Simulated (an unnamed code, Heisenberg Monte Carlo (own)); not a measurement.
# MnH2O2 (Pyrochroite): checking a spin model with pencil and paper

Given the computed couplings of MnH2O2 (Pyrochroite), work out by hand what they imply, and check the program's own numbers.

Program: the unnamed code. Level of theory: PBE with U = 4 eV on Mn d; plane-wave spin-polarised DFT, collinear, PAW, exchange couplings from one run's states; PAW set soft_1. Results are calculated unless marked as measured.

### Step 1. The starting structure

The structure is trigonal, space group P-3m1 (No. 164). Conventional cell: a = 3.250 Å, b = 3.250 Å, c = 4.480 Å, α = 90.00°, β = 90.00°, γ = 120.00°. Nearest to Mn lie 6 O at 2.13 Å. Nearest to H lie 1 O at 0.99 Å. O has 1 H at 0.99 Å and 3 Mn at 2.13 Å nearest. Farther neighbours and most contacts between anions are not listed.

Coordinates:

```cif
data_structure
_symmetry_space_group_name_H-M 'P-3m1'
_symmetry_Int_Tables_number 164
_cell_length_a 3.2500
_cell_length_b 3.2500
_cell_length_c 4.4800
_cell_angle_alpha 90.000
_cell_angle_beta 90.000
_cell_angle_gamma 120.000
_cell_volume 40.98
loop_
_atom_site_label
_atom_site_type_symbol
_atom_site_symmetry_multiplicity
_atom_site_Wyckoff_symbol
_atom_site_fract_x
_atom_site_fract_y
_atom_site_fract_z
_atom_site_occupancy
Mn1 Mn 1 a 0.00000 0.00000 0.00000 1
H1 H 2 d 0.66667 0.33333 0.44600 1
O1 O 2 d 0.66667 0.33333 0.22600 1
```

### Step 2. What the run gave

input.yaml reads:

```yaml
crystal:
  lattice:
    - [3.25, 0.0, 0.0]
    - [-3.25, 5.6291651246, 0.0]
    - [0.0, 0.0, 4.48]
  atoms:
    - { symbol: Mn, position: [0.0, 0.0, 0.0], spin: 4.2 }
    - { symbol: Mn, position: [0.0, 0.5, 0.0], spin: -4.2 }
    - { symbol: H, position: [0.3333333333, 0.3333333334, 0.446] }
    - { symbol: H, position: [0.3333333333, 0.8333333333, 0.446] }
    - { symbol: H, position: [0.6666666667, 0.1666666666, 0.554] }
    - { symbol: H, position: [0.6666666667, 0.6666666666, 0.554] }
    - { symbol: O, position: [0.3333333333, 0.3333333334, 0.226] }
    - { symbol: O, position: [0.3333333333, 0.8333333333, 0.226] }
    - { symbol: O, position: [0.6666666667, 0.1666666666, 0.774] }
    - { symbol: O, position: [0.6666666667, 0.6666666666, 0.774] }
magnetization:
  spin_polarized: true
kpoints:
  mp_grid: { grid: [8, 4, 8] }
  band_path:
    path:
      - [0.0, 0.0, 0.0]
      - [0.5, -0.5, 0.0]
      - [0.5, -1.0, 0.0]
      - [0.0, -0.5, 0.0]
      - [0.0, 0.0, 0.0]
      - [0.0, -0.5, 0.5]
      - [0.5, -1.0, 0.5]
    npoints: 11
hamiltonian:
  xc: pbe
  hubbard:
    sites: [{ species: Mn, l: d, u_eff: 4.0, starting_ns: occupation_matrices }]
    projectors: ortho-atomic
  pseudopotentials: { kind: paw, paw: { folder: soft_1 } }
scf:
  occupations: { method: fermi_dirac, width: 0.05 }
  lower_state_search: "off"
output:
  write_bands: true
  eigenstates:
    nscf_kmesh: { grid: [12, 6, 8] }
    top_band: c58
    exchange_couplings: { magnetic: [{ species: Mn }] }
checkpoint:
  read: ground.run
```

The run is started by

```bash
$ dft run input.yaml --threads 4 --pin off --max-ram 8192MiB --backend cpu --events-out ev --progress --plain --runs-dir out
```

Numbers of over 12 decimals in the logs are rounded to 6 here.

The log of the run:

```text
[...]
k-point 1 ↑: bands = [... 25 lower, 5.1685, 5.1802, 7.1172, 7.6025, 9.8052, 11.9532, 12.5347, 12.8346, ... 11 higher]
  k-point 2 ↑: bands = [... 25 lower, 5.0894, 5.1331, 7.1816, 7.5879, 10.4154, 12.0085, 12.4626, 12.8221, ... 11 higher]
  k-point 85 ↓: bands = [... 25 lower, 4.7820, 5.1290, 6.8237, 7.2946, 12.4761, 12.4995, 13.0140, 13.0167, ... 11 higher]
Occupation matrices written to <dir>
[key lines of the parts left out:]
SCF converged after 13 iterations
Magnetization: 0.0000 μB (29.0000 up, 29.0000 down)
Free energy (F): -10130.412676 eV
Fermi energy:    8.679223 eV
```

It took 8.6 min on 4 threads of Intel Xeon 6975P-C (Granite Rapids), shared host; peak memory 2.7 GiB.

This run about the antiferromagnetic state, at constrained moments, gave the couplings below. The convention is E = −Σ J_ij e_i·e_j over ordered pairs of unit vectors, so every pair counts twice and J > 0 favours parallel moments. The Mn atoms that carry the moments see the same couplings, so one of them stands for all; s is +1 for neighbours whose moment is parallel in this state and −1 for opposed ones.

```
distance (Å)  neighbours z   s   J (meV)
        3.25             2  +1    -0.325
        3.25             4  -1     -2.44
        4.48             2  +1   0.00754
        5.53             4  +1   -0.0238
        5.53             8  -1   -0.0414
        5.63             2  +1   -0.0124
        5.63             4  -1  -0.00697
        6.50             6  +1    -0.125
        7.19             2  +1    -0.103
        7.19             2  +1  -0.00561
        7.19             4  -1  -0.00494
        7.19             4  -1   -0.0959
```

Shells beyond 7.19 Å are left out: from this cut on the running sum stays, over the next shells, within 2.5 % of the sum out to 11.3 Å, so closeness to the program's value is partly built in; the exercise shows the formula.

### Step 3. The molecular field

Replace the neighbours of one spin by their thermal mean, ⟨e_j⟩ = s_j m ẑ. Since each pair enters the energy twice, the spin feels E = −h e_z with h = 2 J₀ m and J₀ = Σ z s J. A classical unit vector in this field has m = L(h/k_BT), and the Langevin function starts as L(x) ≈ x/3. A solution with m ≠ 0 first appears where 2 J₀/(3 k_BT) = 1.

| distance (Å) | z × s × J | term (meV) | running J₀ (meV) | 2 J₀/3k_B (K) |
| --- | --- | --- | --- | --- |
| 3.25 | 2 × (+1) × (-0.325) | -0.65 | -0.65 | -5.03 |
| 3.25 | 4 × (-1) × (-2.44) | 9.76 | 9.11 | 70.5 |
| 4.48 | 2 × (+1) × (0.00754) | 0.0151 | 9.13 | 70.6 |
| 5.53 | 4 × (+1) × (-0.0238) | -0.0952 | 9.03 | 69.9 |
| 5.53 | 8 × (-1) × (-0.0414) | 0.331 | 9.36 | 72.4 |
| 5.63 | 2 × (+1) × (-0.0124) | -0.0248 | 9.34 | 72.2 |
| 5.63 | 4 × (-1) × (-0.00697) | 0.0279 | 9.36 | 72.4 |
| 6.50 | 6 × (+1) × (-0.125) | -0.75 | 8.61 | 66.6 |
| 7.19 | 2 × (+1) × (-0.103) | -0.206 | 8.41 | 65.1 |
| 7.19 | 2 × (+1) × (-0.00561) | -0.0112 | 8.40 | 65.0 |
| 7.19 | 4 × (-1) × (-0.00494) | 0.0198 | 8.42 | 65.1 |
| 7.19 | 4 × (-1) × (-0.0959) | 0.384 | 8.80 | 68.1 |

With k_B = 0.08617 meV/K: T = 2 × 8.800 / (3 × 0.08617) = 68.1 K. The program, summing all shells, gives 67.9 K.

### Step 4. Energies of other orders

The energy of a collinear order is −Σ z s J a spin, with the signs s of that order. Summed by program over every pair out to 11.3 Å, against the free energies of self-consistent runs at a smearing of 0.05 eV (meV a magnetic atom, above «antiferro q=(0,1/2,0) +−»; q in fractions of the reciprocal vectors of the smallest cell):

| typed order | from the couplings | self-consistent | largest moment (μB) |
| --- | --- | --- | --- |
| antiferro q=(0,1/2,1/2) +− | 0.851 | 0.383 | 4.19 |
| antiferro q=(0,0,1/2) +− | 18.9 | 8.85 | 4.20 |
| ferro + | 21.1 | 11.2 | 4.20 |

### Step 5. Outcome

| Quantity | Value |
| --- | --- |
| J₀ from the table | 8.80 meV |
| mean-field temperature by hand | 68.1 K |
| mean-field temperature of the program | 67.9 K |

The table gives J₀ = 8.80 meV and a mean-field temperature of 68.1 K, 0.26 % from the program's value. Summed by distance, the neighbours at 3.25 Å support the order most, with 9.11 meV. The negative terms, 6 of 12, work against the order and lower J₀ by 1.74 meV together. The couplings miss the energies of the other orders by up to 122 %; leaving out the last 1 Å of pairs moves the sums by under 0.01 meV. Fluctuations lower the estimate: 29.6 K by Tyablikov, 33.6 K by Monte Carlo (own code), smoothed heat-capacity peak and 36.0 K by its susceptibility peak, against 67.9 K in mean field.

To bear in mind: This exercise is set only for crystals whose listed pairs give the program's mean-field value within 4 %, so that agreement is no test of the method. Temperatures are for classical spins of fixed length. The cell is a database entry; whether it is the phase that this substance takes at low temperature was not checked, so the results belong to this structure alone. The program's own search for lower states was off in the run that this rests on.

[Logs and program files are shortened in this print: banners, set-up blocks, solver, clock and traceback lines can be left out without a mark of their own.]

[Logs are printed without paths, hosts, clocks, repeated set-up lines and the standing remarks that a program may print on its own settings, such as how far it seeks lower states.]

[Hosts, paths, dates, database ids (printed as entryN), source tags and the programs' standing remarks are cut or masked in the printed files.]

[Where a cell is said to come from a database of computed structures, the database is the Materials Project.]
